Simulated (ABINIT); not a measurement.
# BeSe (F-43m): a self-consistent loop beyond G0W0, cycle by cycle, part 3 of 3

How far does self-consistency move the gap of BeSe (F-43m)?

ABINIT 10.8.3; PBE and many-body steps on it, plane waves. Known limits of the many-body steps: not at the basis limit; no spin-orbit coupling; coarse k mesh.

So far. Step 10 (evGW, cycle 1): Against G0W0 in ABINIT (4×4×4 mesh, 44 bands, screening to 106.1 eV, Godby-Needs plasmon pole), the gap moves by +0.323 eV. Step 13 (evGW, cycle 2): Against the cycle before, the gap moves by +0.019 eV.

The database entry behind the starting cell differs from later determinations by our own check (about 1.3 % short), so it need not match the best structure at ambient conditions.

**14. Screening, 4×4×4 mesh, 44 bands, screening to 106.1 eV**

This step: RPA screening on PBE, plane waves, norm-conserving pseudopotentials.

Contents of run.abi:

```
acell 3*1.0 Angstrom
rprim 
  0.000000000000 2.535000000000 2.535000000000
  2.535000000000 -0.000000000000 2.535000000000
  2.535000000000 2.535000000000 -0.000000000000
ntypat 2
znucl 4 34
natom 2
typat 1 2
xred 
  0.000000000000 0.000000000000 0.000000000000
  0.250000000000 0.250000000000 0.250000000000
pp_dirpath "pseudos"
pseudos "Be.upf, Se.upf"
ecut 49
ngkpt 4 4 4
nshiftk 1
shiftk 0 0 0
kptopt 1
chksymbreak 0
istwfk *1
occopt 1
irdwfk 1
optdriver 3
nband 44
ecuteps 3.9
inclvkb 2
awtr 1
symchi 1
gwcalctyp 10
mbpt_sciss 1.643 eV
nqptdm 1
qptdm 
  0 0 0
indata_prefix "in"
outdata_prefix "out"
tmpdata_prefix "tmp"
```

Started as:

```console
OMP_NUM_THREADS=1 mpirun -n 4 abinit run.abi > log
```

Numbers of over 12 decimals in the logs are rounded to 6 here.

The log of the run:

```text
.Version 10.8.3 of ABINIT. v10.8.2 released Aug 2026.

 Symmetries : space group F-4 3 m (#216); Bravais cF (face-center cubic)
[... echo of the input left out ...]
== DATASET  1 ==================================================================
-   mpi_nproc: 4, omp_nthreads: 1 (-1 if OMP is not activated)

--- !DatasetInfo
iteration_state: {dtset: 1, }
dimensions: {natom: 2, nkpt: 8, mband: 44, nsppol: 1, nspinor: 1, nspden: 1, mpw: 3647, }
cutoff_energies: {ecut:  49.0, pawecutdg:  -1.0, }
[...]
[... chi0 elements left out ...]
 For q-point:  0.000010 0.000020 0.000030
  dielectric constant =   5.8056
  dielectric constant without local fields =   6.5185

  Average fulfillment of the sum rule on Im[epsilon] for q-point    1 :     28.98  [%]
[... wings left out ...]
== END DATASET(S) ==============================================================
================================================================================

 -outvars: echo values of variables after computation  --------
           etotal      0.0000000000E+00
            nband          44
             nkpt           8
          spgroup         216
 [... the other variables as echoed above ...]

 Calculation completed.
```

The job ended after 4.5 s (4 MPI ranks of Intel Xeon Platinum 8259CL at 2.50GHz (Skylake/Cascade Lake), shared host; peak memory 0.55 GiB).

This step gave:

```
ε∞ with local fields, on this mesh, along the program's q direction : 5.806
the same without local fields                                       : 6.519
plasma frequency                                                    : 34.42 eV
plane waves in the screening matrix                                 : 65
```

This screening uses the functional's bands under a rigid shift, the mean opening of the cycle before.

**15. Screening, 4×4×4 mesh, 44 bands, screening to 106.1 eV**

This step: RPA screening on PBE from quasiparticle energies, plane waves, norm-conserving pseudopotentials.

run.abi, as its differences from that of step 14:

```diff
@@ -29,7 +29,13 @@
 symchi 1
+irdqps 1
 gwcalctyp 10
-mbpt_sciss 1.643 eV
-nqptdm 1
+nqptdm 7
 qptdm 
-  0 0 0
+  0.2500000000 0.0000000000 0.0000000000
+  0.5000000000 0.0000000000 0.0000000000
+  0.2500000000 0.2500000000 0.0000000000
+  0.5000000000 0.2500000000 0.0000000000
+  -0.2500000000 0.2500000000 0.0000000000
+  0.5000000000 0.5000000000 0.0000000000
+  -0.2500000000 0.5000000000 0.2500000000
 indata_prefix "in"
```

Contents of mrgscr.stdin:

```
2
merged
q0_SCR
out_SCR
1
```

Started as:

```console
OMP_NUM_THREADS=1 mpirun -n 4 abinit run.abi > log; mrgscr < mrgscr.stdin
```

The log of the run:

```text
.Version 10.8.3 of ABINIT. v10.8.2 released Aug 2026.

 Symmetries : space group F-4 3 m (#216); Bravais cF (face-center cubic)
[... echo of the input left out ...]
== DATASET  1 ==================================================================
-   mpi_nproc: 4, omp_nthreads: 1 (-1 if OMP is not activated)

--- !DatasetInfo
iteration_state: {dtset: 1, }
dimensions: {natom: 2, nkpt: 8, mband: 44, nsppol: 1, nspinor: 1, nspden: 1, mpw: 3647, }
cutoff_energies: {ecut:  49.0, pawecutdg:  -1.0, }
[...]
q-point number  1        q = ( 0.250000, 0.000000, 0.000000) [r.l.u.]
--------------------------------------------------------------------------------
[... chi0 elements left out ...]
  Average fulfillment of the sum rule on Im[epsilon] for q-point    2 :     37.95  [%]

--------------------------------------------------------------------------------
  q-point number  2        q = ( 0.500000, 0.000000, 0.000000) [r.l.u.]
--------------------------------------------------------------------------------
[... chi0 elements left out ...]
  Average fulfillment of the sum rule on Im[epsilon] for q-point    3 :     33.78  [%]

 [... 5 further q-points ...]
```

The job ended after 11 s (4 MPI ranks; peak memory 0.55 GiB).

This step gave:

```yaml
plasma_frequency: 34.42 eV
plane_waves_in_the_screening_matrix: 65
```

This screening reads the quasiparticle levels of the cycle before.

**16. evGW, cycle 3**

This step: evGW on PBE, plane waves, norm-conserving pseudopotentials.

run.abi, as its differences from that of step 15:

```diff
@@ -23,12 +23,10 @@
 irdwfk 1
-optdriver 3
+optdriver 4
 nband 44
-ecuteps 3.9
-inclvkb 2
-awtr 1
-symchi 1
-irdqps 1
 gwcalctyp 10
-nqptdm 7
-qptdm 
+ecutsigx 49
+symsigma 1
+nkptgw 8
+kptgw 
+  0.0000000000 0.0000000000 0.0000000000
   0.2500000000 0.0000000000 0.0000000000
@@ -40,2 +38,15 @@
   -0.2500000000 0.5000000000 0.2500000000
+bdgw 
+  12 18
+  12 18
+  12 18
+  12 18
+  12 18
+  12 18
+  12 18
+  12 18
+ecuteps 3.9
+irdscr 1
+ppmodel 1
+irdqps 1
 indata_prefix "in"
```

Started as:

```console
OMP_NUM_THREADS=1 mpirun -n 4 abinit run.abi > log
```

The log of the run:

```text
.Version 10.8.3 of ABINIT. v10.8.2 released Aug 2026.

 Symmetries : space group F-4 3 m (#216); Bravais cF (face-center cubic)
[... echo of the input left out ...]
== DATASET  1 ==================================================================
-   mpi_nproc: 4, omp_nthreads: 1 (-1 if OMP is not activated)

--- !DatasetInfo
iteration_state: {dtset: 1, }
dimensions: {natom: 2, nkpt: 8, mband: 44, nsppol: 1, nspinor: 1, nspden: 1, mpw: 3647, }
cutoff_energies: {ecut:  49.0, pawecutdg:  -1.0, }
[...]
.  kptgw no:  3; Maximum DeltaE = (  -0.001  -0.000) for band index:  7
[...]
.  kptgw no:  7; Maximum DeltaE = (   0.002  -0.000) for band index:  6
.  kptgw no:  8; Maximum DeltaE = (   0.000   0.000) for band index:  6

== END DATASET(S) ==============================================================
================================================================================

 -outvars: echo values of variables after computation  --------
           etotal      0.0000000000E+00
            nband          44
             nkpt           8
          spgroup         216
 [... the other variables as echoed above ...]

 Calculation completed.
```

Wall time 20 s (4 MPI ranks); peak memory 0.97 GiB.

This step gave:

```yaml
quasiparticle_gap_on_the_mesh: 3.673 eV
gap_of_the_density_functional_on_the_mesh: 2.536 eV
k_of_the_valence_top: 0, 0, 0
k_of_the_conduction_bottom: 0.5, 0.5, 0
least_direct_quasiparticle_gap_on_the_computed_points: 6.197 eV
```

Against the cycle before, the gap moves by +0.001 eV.

**17. The runs together**

Times are wall times on 4 MPI ranks of Intel Xeon Platinum 8259CL at 2.50GHz (Skylake/Cascade Lake), shared host, good to a factor of about two. A run's time includes the screening step that it read.

```
           run   mesh  bands  screening cutoff (eV)  DFT gap (eV)  gap on the mesh (eV)  direct (eV)  ε∞ used  time
          G0W0  4×4×4     44                  106.1         2.536                 3.330        5.793     6.94  17 s
evGW0, cycle 1  4×4×4     44                  106.1         2.536                 3.500        6.034     6.94  34 s
evGW0, cycle 2  4×4×4     44                  106.1         2.536                 3.449        5.946     6.94  32 s
evGW0, cycle 3  4×4×4     44                  106.1         2.536                 3.449        5.949     6.94  32 s
 evGW, cycle 1  4×4×4     44                  106.1         2.536                 3.653        6.176     5.95  35 s
 evGW, cycle 2  4×4×4     44                  106.1         2.536                 3.672        6.196     5.82  37 s
 evGW, cycle 3  4×4×4     44                  106.1         2.536                 3.673        6.197     5.81  36 s
```

**18. Outcome**

| Property | Result |
| --- | --- |
| G0W0 | 3.330 eV |
| evGW0, cycle 1 | 3.500 eV |
| evGW0, cycle 2 | 3.449 eV |
| evGW0, cycle 3 | 3.449 eV |
| evGW, cycle 1 | 3.653 eV |
| evGW, cycle 2 | 3.672 eV |
| evGW, cycle 3 | 3.673 eV |
| known limits | not at the basis limit; no spin-orbit coupling; coarse k mesh |

In words: Only the bands that the input lists are updated; the others, empty or deep, keep the functional's energies or take a rigid shift. The evGW loop starts from the last levels of evGW0, so its cycles and time come on top of those. evGW0 ends at 3.45 eV, +0.12 eV from G0W0, after 3 cycles that took 60 s beside the first screening; the last moved the gap by 0.000 eV. evGW ends at 3.67 eV, +0.34 eV from G0W0, after 3 cycles that took 1.8 min beside the first screening; the last moved the gap by 0.001 eV. The first cycle of evGW0 takes the full correction, without the factor Z, so it overshoots the one-shot value. Bands and cutoff are finite, so the gap is not at the basis limit. The miss can reach some tenths of an eV and take either sign; the mesh is an error of its own. The 4×4×4 mesh is coarse for this cell, which bears on the long-range parts of exchange and screening. In the updated screening the q = 0 part is built from Kohn-Sham bands under a rigid shift, the other q from the quasiparticle levels. The many-body steps are scalar-relativistic: spin-orbit coupling is not in them.

[Paths, hosts, dates, memory and timing lines, banners, echoed tables and standing remarks are left out of the program output.]

[Logs are printed without paths, hosts, clocks, repeated set-up lines and the standing remarks that a program may print on its own settings, such as how far it seeks lower states.]

[Runs of the session that timed out or met a known fault of the program may be left out.]

[Hosts, paths, dates, database ids (printed as entryN), source tags and the programs' standing remarks are cut or masked in the printed files.]

[G0W0 gaps are taken among the corrected bands and points alone; a level outside them can change the order at an edge.]

[Where the unnamed code stands beside ABINIT at settings called matched, ABINIT's density can come from a denser mesh and the files from another edition; pairs whose starting gaps differed by over 0.03 eV were left out, so agreement reads better than it is.]
